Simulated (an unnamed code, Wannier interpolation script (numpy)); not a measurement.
# FeNi: cost and accuracy of the Hall conductivities, part 2 of 2

Aim: repeat the whole chain for FeNi with tighter settings, and see what each step buys.

unnamed code; PBE, plane waves, spinors with spin–orbit coupling; Wannier interpolation.

So far. Step 5 (Self-consistent run, the unnamed code): The run ends ferromagnetic, in the typed pattern. Step 5 (Self-consistent run, the unnamed code): Against the run before, the free energy moves by -740 meV an atom.

## (7) Berry-phase sums

Level of this step: Wannier interpolation of PBE plane-wave DFT on spinors with spin-orbit coupling, norm-conserving fully relativistic potentials; rigid bands, intrinsic parts; majority spin along the axis (Wannier interpolation script (numpy)).

The script again builds its own model from the overlaps and sums it.

berry.in

```
seed = w
model = projections
fermi_energy = 18.00445
temperature = 200
threads = 2
electrons = 18
moments = -0.000 -0.000 2.657  0.000 0.000 0.724
meshes = 15 15 12  30 30 24  50 50 40
reduce_mesh = true
outer_window = 9.1 64.36
frozen_window = 9.1 21.00
subspace_iterations = 15
spread_steps = 150
start = atomic
l_leaves_out = 2 5  # p shells of the metals
broadening = 0.1
plane = -0.5 -0.0 -0.5  1 0 0  0 0 1
plane_points = 61
node_window = 0.2
node_mesh = 14
tight_binding_limit = true
bands_file = bands.tsv
path = 0 0 0  0 0.5 0  0.5 0.5 0  0 0 0  0 0 0.5  0 0.5 0.5
check_window = 1.5
```

Run with:

```bash
$ python berry.py berry.in
```

Numbers of over 12 decimals in the logs are rounded to 6 here.

What it wrote:

```text
Wannier interpolation of Berry-phase quantities

 bands 88, functions 36, k-points 100 (5 5 4), neighbours 6
 states in the outer window: 58 to 71; frozen: 20 to 24
 subspace: Omega_I = 20.0271 A^2 after 15 iterations; least singular value of the projections 7.46e-02; spread descent 30 steps; share on the trial orbitals 0.9902
 total spread 32.5940 A^2
   n      centre (A)                     spread (A^2)
   1    0.0000    0.0000    0.0000     1.3694
   2    0.0000    0.0000    0.0000     1.3966
   3    0.0000    0.0000    0.0000     1.5560
   4    0.0000    0.0000    0.0000     1.5925
   5    0.0000    0.0000    0.0000     1.5449
   6    0.0000    0.0000    0.0000     1.5904
[...]
sums are averaged over 16 operations of the point group (8 with time reversal)
 Fermi level of the model for 18 electrons at 200 K: 18.0718 eV (+67 meV from the typed one)

 bands on the path within 1.5 eV of the Fermi level: miss against the run's own, r.m.s. 14.3 meV, largest 107 meV (1459 levels)
 model ready after 10 s

 anomalous Hall conductivity at the Fermi level (S/cm)
   mesh            T = 0: yz          zx          xy    |  T: yz          zx          xy       seconds   points summed
   15   15   12          0.0         0.0      -155.3  |         0.0         0.0      -168.7       3.5      2700
   30   30   24          0.0         0.0      -123.5  |         0.0         0.0      -217.1       4.9      4000
   50   50   40          0.0         0.0      -294.0  |         0.0         0.0      -159.8      15.6     12600
 mesh 15 15 12: spin Hall z:xy x:yz y:zx      95.7     631.0      95.7; orbital    1743.1    2034.3    1611.7; Nernst   0.000   0.000  -0.801
 mesh 30 30 24: spin Hall z:xy x:yz y:zx      94.2     314.6     252.6; orbital    1690.2    1947.5    1603.9; Nernst   0.000   0.000  -1.912
 mesh 50 50 40: spin Hall z:xy x:yz y:zx     114.1     215.4     177.4; orbital    1680.7    1974.8    1622.3; Nernst   0.000   0.000  -0.184
 without the off-diagonal position elements, mesh 30 30 24, at T:         0.0         0.0      -211.5
 largest part removed by the averaging on the shifted mesh 15 15 12 (noise of model and mesh): ahc 14, shc 398, ohc 92

 at the Fermi level, T = 200 K: states below 18.007, density of states 1.348 /eV a cell
 anomalous Nernst conductivity yz zx xy (A/(m K)):     0.000     0.000    -0.184
 plasma energies xx yy zz (eV):    6.561    6.561    6.162
 spin moment of the model (muB):    0.000    0.000    3.373
 orbital moment about the atoms (muB):   0.0000   0.0000   0.1026
 spin Hall conductivity ((hbar/e) S/cm); rows current, columns field
   x         0.0        0.0        0.0
             0.0        0.0      215.4
             0.0     -177.4        0.0
   y         0.0        0.0     -215.4
             0.0        0.0        0.0
           177.4        0.0        0.0
   z         0.0      114.1        0.0
          -114.1        0.0        0.0
             0.0        0.0        0.0
 orbital (atom-centred) Hall conductivity ((hbar/e) S/cm); rows current, columns field
   x         0.0        0.0        0.0
             0.0        0.0     1974.8
             0.0    -1622.3        0.0
   y         0.0        0.0    -1974.8
             0.0        0.0        0.0
          1622.3        0.0        0.0
   z         0.0     1680.7        0.0
         -1680.7        0.0        0.0
             0.0        0.0        0.0
[...]
curvature map on 61 x 61 points: largest |Omega| x y z (A^2)        1.5        0.0      207.6

 touching points of neighbouring bands within 0.2 eV: 6 found (6 s; the search isn't exhaustive)
    k (fractional)              lower band  E-EF (eV)  Chern number
   0.1501  -0.4961   0.0000       17       0.066 line or unresolved
  -0.4961   0.1501   0.0000       17       0.066 line or unresolved
  -0.1500  -0.4977   0.0000       17       0.066 line or unresolved
  -0.4977  -0.1500   0.0000       17       0.066 line or unresolved
   0.1654  -0.4516   0.0000       17       0.141 line or unresolved
  -0.4516   0.1654   0.0000       17       0.141 line or unresolved

 done after 49 s
```

Wall time 50 s (2 threads of Arm Neoverse V2, shared host); peak memory 0.43 GiB.

Counting electrons on the dense mesh moves the Fermi energy by +67 meV from the typed one; the mesh and smearing of the self-consistent run and the miss of the model all enter. All sums of the script use the moved value.

The model follows the run's bands within 1.5 eV of the Fermi energy to 14 meV r.m.s. and 107 meV at worst, inside the 50 and 400 meV that were set as limits.

On the meshes from coarse to fine the Hall conductivity along the spin axis at 200 K reads -169, -217 and -160 S/cm. The last step changes it by about 36 %, so the sum is not converged.

On the meshes from coarse to fine the spin Hall component z:xy at 200 K reads 96, 94 and 114 (hbar/e) S/cm. The last step changes it by about 17 %, so the sum is not converged.

## (8) Self-consistent run, the unnamed code

The chain is run anew with the cutoff, the self-consistent mesh, the Wannier mesh and the top of the frozen window raised together, so their effects aren't told apart.

Starting order: parallel moments, majority spin along (0.00, 0.00, 1.00).

input.yaml

```yaml
crystal:
  lattice:
    - [2.533, 0.0, 0.0]
    - [0.0, 2.533, 0.0]
    - [0.0, 0.0, 3.582]
  atoms:
    - { symbol: Fe, position: [0.0, 0.0, 0.0], spin: 2.8, spin_axis: [0.0, 0.0, 1.0] }
    - { symbol: Ni, position: [0.5, 0.5, 0.5], spin: 1.0, spin_axis: [0.0, 0.0, 1.0] }
kpoints:
  mp_grid: { grid: [10, 10, 8] }
  band_path:
    path:
      - [0.0, 0.0, 0.0]
      - [0.0, 0.5, 0.0]
      - [0.5, 0.5, 0.0]
      - [0.0, 0.0, 0.0]
      - [0.0, 0.0, 0.5]
      - [0.0, 0.5, 0.5]
    npoints: 15
scf:
  occupations: { method: fermi_dirac, width: 0.05 }
  n_extra_bands: 20
  max_iter: 120
hamiltonian:
  xc: pbe
  pseudopotentials: { kind: nc_fr }
magnetization:
  noncollinear: true
  spin_orbit: true
basis:
  ecutwfc: 1330.0
output:
  write_bands: true
  eigenvalues: true
checkpoint:
  write: ck
```

Run with:

```bash
$ dft run input.yaml --threads 2 --pin off --max-ram 5120MiB --backend cpu --events-out ev --progress --plain --runs-dir out
```

What it wrote:

```text
[...]
Crystal: 2 atoms, lattice volume = 22.982 Å³
Basis set: ecut = 1330 eV, 2509 PW (Γ)
Bands: 54, of which v1, the nominal top of the filled ones, is band 34 counted from 1 (33 counted from 0)
Symmetry: 8 space group operations + 8 with time reversal
[...]
k-points: 105 of 800 (time reversal used)
[...]
k-point 0: bands = [... 30 lower, 17.2768, 17.4197, 17.4983, 17.6731, 18.5320, 19.7754, 19.8523, 20.2543, ... 16 higher]
  k-point 1: bands = [... 30 lower, 17.2520, 17.3139, 17.3982, 17.6746, 18.3496, 19.3945, 19.6726, 19.7442, ... 16 higher]
  k-point 2: bands = [... 30 lower, 17.0269, 17.1214, 17.1888, 17.6714, 17.6729, 17.6883, 18.9672, 19.4060, ... 16 higher]
  k-point 104: bands = [... 30 lower, 17.2914, 17.3541, 17.6858, 18.4665, 19.4067, 20.5452, 25.5055, 25.5543, ... 16 higher]
[key lines of the parts left out:]
SCF converged after 16 iterations
Magnetization: |M| = 3.3734 μB,  M = (+0.0000, -0.0000, +3.3734) μB
Free energy (F): -7975.607657 eV
Fermi energy:    18.073571 eV
```

Run time: 2.1 min. Hardware: 2 threads; peak memory 1 GiB; 4.2 min of CPU time.

Read from the output:

| Property | Result |
| --- | --- |
| Fermi energy | 18.07 eV |
| magnetization | 3.373 μB |

The run ends ferromagnetic, in the typed pattern.

Against the run before, the free energy moves by -75 meV an atom.

## (9) The Wannier set

The Wannier step is made anew for this run.

Trial orbitals: Fe 4s, Fe 4p, Fe 3d, Ni 4s, Ni 4p and Ni 3d (36 spinor functions). The windows are counted from the Fermi energy of the run before: outer to 48.0 eV above it, frozen to 4.0 eV.

input.yaml, the sections that differ from step 8:

```yaml
kpoints:
  mp_grid: { grid: [10, 10, 8] }
checkpoint:
  read: ck
  post_process_only: true
output:
  wannier:
    kmesh: [7, 7, 5]
    projections:
      - { species: Fe, l: s, shell: 4 }
      - { species: Fe, l: p, shell: 4 }
      - { species: Fe, l: d, shell: 3 }
      - { species: Ni, l: s, shell: 4 }
      - { species: Ni, l: p, shell: 4 }
      - { species: Ni, l: d, shell: 3 }
    seedname: w
    disentanglement:
      window: [9.11, 66.07]
      frozen_window: [9.11, 22.07]
      conv_tol: 1.0e-07
      mix: 1.0
    minimise: true
    conv_tol: 1.0e-05
    max_iter: 1500
    write_tb: true
    ahc: { kmesh: [21, 21, 15], sigma_tolerance_s_per_cm: 10.0 }
# crystal, scf, hamiltonian, magnetization, basis: as in step 8
```

What it wrote:

```text
[...]
Fe: the file doesn't list 4p, so it is added from the neutral free atom
Ni: the file doesn't list 4p, so it is added from the neutral free atom
[...]
Crystal: 2 atoms, lattice volume = 22.982 Å³
Basis set: ecut = 1330 eV, 2509 PW (Γ)
Bands: 54, of which v1, the nominal top of the filled ones, is band 34 counted from 1 (33 counted from 0)
Symmetry: 8 space group operations + 8 with time reversal
[...]
k-point 0: bands = [... 30 lower, 17.2768, 17.4197, 17.4983, 17.6731, 18.5320, 19.7754, 19.8523, 20.2543, ... 16 higher]
  k-point 1: bands = [... 30 lower, 17.2520, 17.3139, 17.3982, 17.6746, 18.3496, 19.3945, 19.6726, 19.7442, ... 16 higher]
  k-point 2: bands = [... 30 lower, 17.0269, 17.1214, 17.1888, 17.6714, 17.6729, 17.6883, 18.9672, 19.4060, ... 16 higher]
  k-point 104: bands = [... 30 lower, 17.2914, 17.3541, 17.6858, 18.4665, 19.4067, 20.5452, 25.5055, 25.5543, ... 16 higher]
[...]
[key lines of the parts left out:]
Magnetization: |M| = 3.3734 μB,  M = (+0.0000, -0.0000, +3.3734) μB
Free energy (F): -7975.607657 eV
Fermi energy:    18.073571 eV
```

The job ended after 5.9 min (2 threads; peak memory 3.2 GiB).

This step gave:

```
gauge-invariant spread                         : 20.53 Å²
total spread                                   : 26.20 Å²
line searches of the spread                    : 43
subspace iterations                            : 67
mean miss of frozen states between mesh points : 0.003671 eV
```

The run warns that some states missed the solver's threshold; the test on the path below shows whether that reached the model.

## (10) Berry-phase sums

The script again builds its own model from the overlaps and sums it.

berry.in

```
seed = w
model = projections
fermi_energy = 18.07357
temperature = 200
threads = 2
electrons = 18
moments = -0.000 -0.000 2.647  -0.000 -0.000 0.715
meshes = 14 14 10  35 35 25  49 49 35
reduce_mesh = true
outer_window = 9.11 66.06
frozen_window = 9.11 22.07
subspace_iterations = 15
spread_steps = 150
start = atomic
broadening = 0.1
plane = -0.5 -0.0 -0.5  1 0 0  0 0 1
plane_points = 61
node_window = 0.2
node_mesh = 14
tight_binding_limit = true
bands_file = bands.tsv
path = 0 0 0  0 0.5 0  0.5 0.5 0  0 0 0  0 0 0.5  0 0.5 0.5
check_window = 1.5
```

Run with:

```bash
$ python berry.py berry.in
```

What it wrote:

```text
Wannier interpolation of Berry-phase quantities

 bands 87, functions 36, k-points 245 (7 7 5), neighbours 6
 states in the outer window: 58 to 70; frozen: 20 to 24
 subspace: Omega_I = 20.5306 A^2 after 15 iterations; least singular value of the projections 7.27e-02; spread descent 20 steps; share on the trial orbitals 0.9921
 total spread 33.6483 A^2
   n      centre (A)                     spread (A^2)
   1    0.0000    0.0000    0.0000     1.4432
   2    0.0000    0.0000    0.0000     1.4724
   3    0.0000    0.0000    0.0000     1.6092
   4    0.0000    0.0000    0.0000     1.6567
   5    0.0000    0.0000    0.0000     1.6159
   6    0.0000    0.0000    0.0000     1.6712
[...]
sums are averaged over 16 operations of the point group (8 with time reversal)
 Fermi level of the model for 18 electrons at 200 K: 18.0737 eV (+0 meV from the typed one)

 bands on the path within 1.5 eV of the Fermi level: miss against the run's own, r.m.s. 5.9 meV, largest 44 meV (1472 levels)
 model ready after 19 s

 anomalous Hall conductivity at the Fermi level (S/cm)
   mesh            T = 0: yz          zx          xy    |  T: yz          zx          xy       seconds   points summed
   14   14   10          0.0         0.0      -190.8  |         0.0         0.0      -172.6       2.7      1960
   35   35   25          0.0         0.0      -170.6  |         0.0         0.0      -152.2       5.7      4410
   49   49   35          0.0         0.0      -189.6  |         0.0         0.0      -168.6      12.9      9800
 mesh 14 14 10: spin Hall z:xy x:yz y:zx      95.7     143.8     345.4; orbital    1451.5    2122.4    1773.0; Nernst   0.000   0.000  -0.388
 mesh 35 35 25: spin Hall z:xy x:yz y:zx      91.5     265.1     157.8; orbital    1398.3    2149.6    1769.1; Nernst   0.000   0.000  -0.411
 mesh 49 49 35: spin Hall z:xy x:yz y:zx     112.8     247.8     146.7; orbital    1394.4    2168.1    1759.7; Nernst   0.000   0.000  -0.384
 without the off-diagonal position elements, mesh 35 35 25, at T:         0.0         0.0      -146.3
 largest part removed by the averaging on the shifted mesh 14 14 10 (noise of model and mesh): ahc 12, shc 260, ohc 400

 at the Fermi level, T = 200 K: states below 17.998, density of states 1.273 /eV a cell
 anomalous Nernst conductivity yz zx xy (A/(m K)):     0.000     0.000    -0.384
 plasma energies xx yy zz (eV):    6.415    6.415    6.213
 spin moment of the model (muB):    0.000    0.000    3.362
 orbital moment about the atoms (muB):   0.0000   0.0000   0.1034
 spin Hall conductivity ((hbar/e) S/cm); rows current, columns field
   x         0.0        0.0        0.0
             0.0        0.0      247.8
             0.0     -146.7        0.0
   y         0.0        0.0     -247.8
             0.0        0.0        0.0
           146.7        0.0        0.0
   z         0.0      112.8        0.0
          -112.8        0.0        0.0
             0.0        0.0        0.0
 orbital (atom-centred) Hall conductivity ((hbar/e) S/cm); rows current, columns field
   x         0.0        0.0        0.0
             0.0        0.0     2168.1
             0.0    -1759.7        0.0
   y         0.0        0.0    -2168.1
             0.0        0.0        0.0
          1759.7        0.0        0.0
   z         0.0     1394.4        0.0
         -1394.4        0.0        0.0
             0.0        0.0        0.0
[...]
curvature map on 61 x 61 points: largest |Omega| x y z (A^2)        1.5        0.0      120.2

 touching points of neighbouring bands within 0.2 eV: 9 found (14 s; the search isn't exhaustive)
    k (fractional)              lower band  E-EF (eV)  Chern number
  -0.4955  -0.1389   0.0000       17      -0.012 line or unresolved
  -0.1389  -0.4955   0.0000       17      -0.012 line or unresolved
   0.2302  -0.2604   0.0000       18       0.151 line or unresolved
  -0.2604   0.2302   0.0000       18       0.151 line or unresolved
   0.1440  -0.4711   0.0000       17       0.015 line or unresolved
  -0.4711   0.1440   0.0000       17       0.015 line or unresolved
  -0.2274  -0.2673   0.0000       18       0.158 line or unresolved
  -0.2673  -0.2274   0.0000       18       0.158 line or unresolved
   0.2414   0.2444   0.0000       18       0.144 line or unresolved

 done after 68 s
```

It took 69 s on 2 threads; peak memory 0.97 GiB; 96 s of CPU time.

The model follows the run's bands within 1.5 eV of the Fermi energy to 5.9 meV r.m.s. and 44 meV at worst, inside the 50 and 400 meV that were set as limits.

On the meshes from coarse to fine the Hall conductivity along the spin axis at 200 K reads -173, -152 and -169 S/cm. The last step changes it by about 10 %.

On the meshes from coarse to fine the spin Hall component z:xy at 200 K reads 96, 92 and 113 (hbar/e) S/cm. The last step changes it by about 19 %, so the sum is not converged.

## (11) Trends

| run | Hall conductivity along the spin axis (S/cm) | spin Hall conductivity ((hbar/e) S/cm) | miss along the path near the Fermi energy, r.m.s. (eV) | core-minutes |
| --- | --- | --- | --- | --- |
| 930 eV, SCF 7×7×5, Wannier 5×5×3 | -148 | 95 | 0.0237 | 6.5 |
| 1070 eV, SCF 8×8×6, Wannier 5×5×4 | -160 | 114 | 0.0143 | 9.6 |
| 1330 eV, SCF 10×10×8, Wannier 7×7×5 | -169 | 113 | 0.00587 | 18 |

The runs together. The anomalous Hall conductivity by shift of the Fermi energy, zero at the neutral filling:

| shift of the Fermi energy (eV) | 930 eV, SCF 7×7×5, Wannier 5×5×3 (S/cm) | 1070 eV, SCF 8×8×6, Wannier 5×5×4 (S/cm) | 1330 eV, SCF 10×10×8, Wannier 7×7×5 (S/cm) |
| --- | --- | --- | --- |
| -1.50 | 344 | -6.1 | -92.8 |
| -1.40 | 910 | 745 | 679 |
| -1.30 | 244 | 273 | 54.6 |
| -1.20 | -174 | -449 | -524 |
| -1.10 | -3144 | -2838 | -2428 |
| -1.00 | -3167 | -3445 | -3019 |
| -0.90 | -1657 | -2544 | -2159 |
| -0.80 | -1325 | -1712 | -1494 |
| -0.65 | -930 | -842 | -756 |
| -0.55 | -876 | -735 | -785 |
| -0.45 | -737 | -938 | -713 |
| -0.35 | -458 | -451 | -545 |
| -0.25 | -295 | -330 | -334 |
| -0.15 | -264 | -210 | -199 |
| -0.05 | -196 | -176 | -186 |
| 0.00 | -148 | -160 | -169 |
| 0.05 | -151 | -130 | -159 |
| 0.15 | -160 | -109 | -113 |
| 0.25 | -47.7 | -107 | -2.4 |
| 0.35 | -34.9 | -29.9 | -91.3 |
| 0.45 | 152 | 61.4 | 149 |
| 0.55 | 255 | 59.2 | 466 |
| 0.65 | 120 | 576 | 373 |
| 0.80 | 238 | 476 | 349 |
| 0.90 | 290 | 152 | 209 |
| 1.00 | -143 | -194 | -401 |
| 1.10 | 127 | 214 | 344 |
| 1.20 | 473 | 543 | 508 |
| 1.30 | 175 | 48.4 | 4.8 |
| 1.40 | -221 | -406 | -271 |
| 1.50 | 490 | 150 | -44.3 |

## (12) Outcome

| Item | Value |
| --- | --- |
| Hall conductivity along the spin axis, 930 eV, SCF 7×7×5, Wannier 5×5×3 | -148 S/cm |
| Hall conductivity along the spin axis, 1070 eV, SCF 8×8×6, Wannier 5×5×4 | -160 S/cm, in doubt |
| Hall conductivity along the spin axis, 1330 eV, SCF 10×10×8, Wannier 7×7×5 | -169 S/cm |

**Reading.** From the first to the last of the runs compared the Hall conductivity along the spin axis goes from -148 to -169 S/cm, at 2.8 times the cost; the last two runs differ by about 9, less than the last mesh step of their own sums (57), so at the Fermi energy no effect of these settings is shown. In doubt for 930 eV, SCF 7×7×5, Wannier 5×5×3: the spin Hall value (not converged in the mesh; on the coarsest mesh the averaging over the point group removed a part that isn't small against it). In doubt for 1070 eV, SCF 8×8×6, Wannier 5×5×4: the Hall value (not converged in the mesh) and the spin Hall value (not converged in the mesh; on the coarsest mesh the averaging over the point group removed a part that isn't small against it). In doubt for 1330 eV, SCF 10×10×8, Wannier 7×7×5: the spin Hall value (not converged in the mesh; on the coarsest mesh the averaging over the point group removed a part that isn't small against it). The key l_leaves_out is set in some of the runs alone, so the orbital Hall values in their logs rest on different operators. The spin Hall value goes 95? → 114? → 113? (? marks a value in doubt). Even the last cutoff lies under the one recommended for the potentials. The net moment goes 3.34 → 3.40 → 3.37 μB, and the miss along the path 24 → 14 → 5.9 meV. Only the intrinsic part is computed; wherever there are carriers, scattering adds side-jump and skew parts of either sign. The typed magnetic state was kept; it was not shown to be the lowest, and a real sample may order otherwise.

[Logs and program files are shortened in this print: banners, set-up blocks, solver, clock and traceback lines can be left out without a mark of their own.]

[Logs are printed without paths, hosts, clocks, repeated set-up lines and the standing remarks that a program may print on its own settings, such as how far it seeks lower states.]

[Hosts, paths, dates, database ids (printed as entryN), source tags and the programs' standing remarks are cut or masked in the printed files.]

[Where a cell is said to come from a database of computed structures, the database is the Materials Project.]

[Lattice constants of own cells that a recipe calls measured were typed without a cited source.]
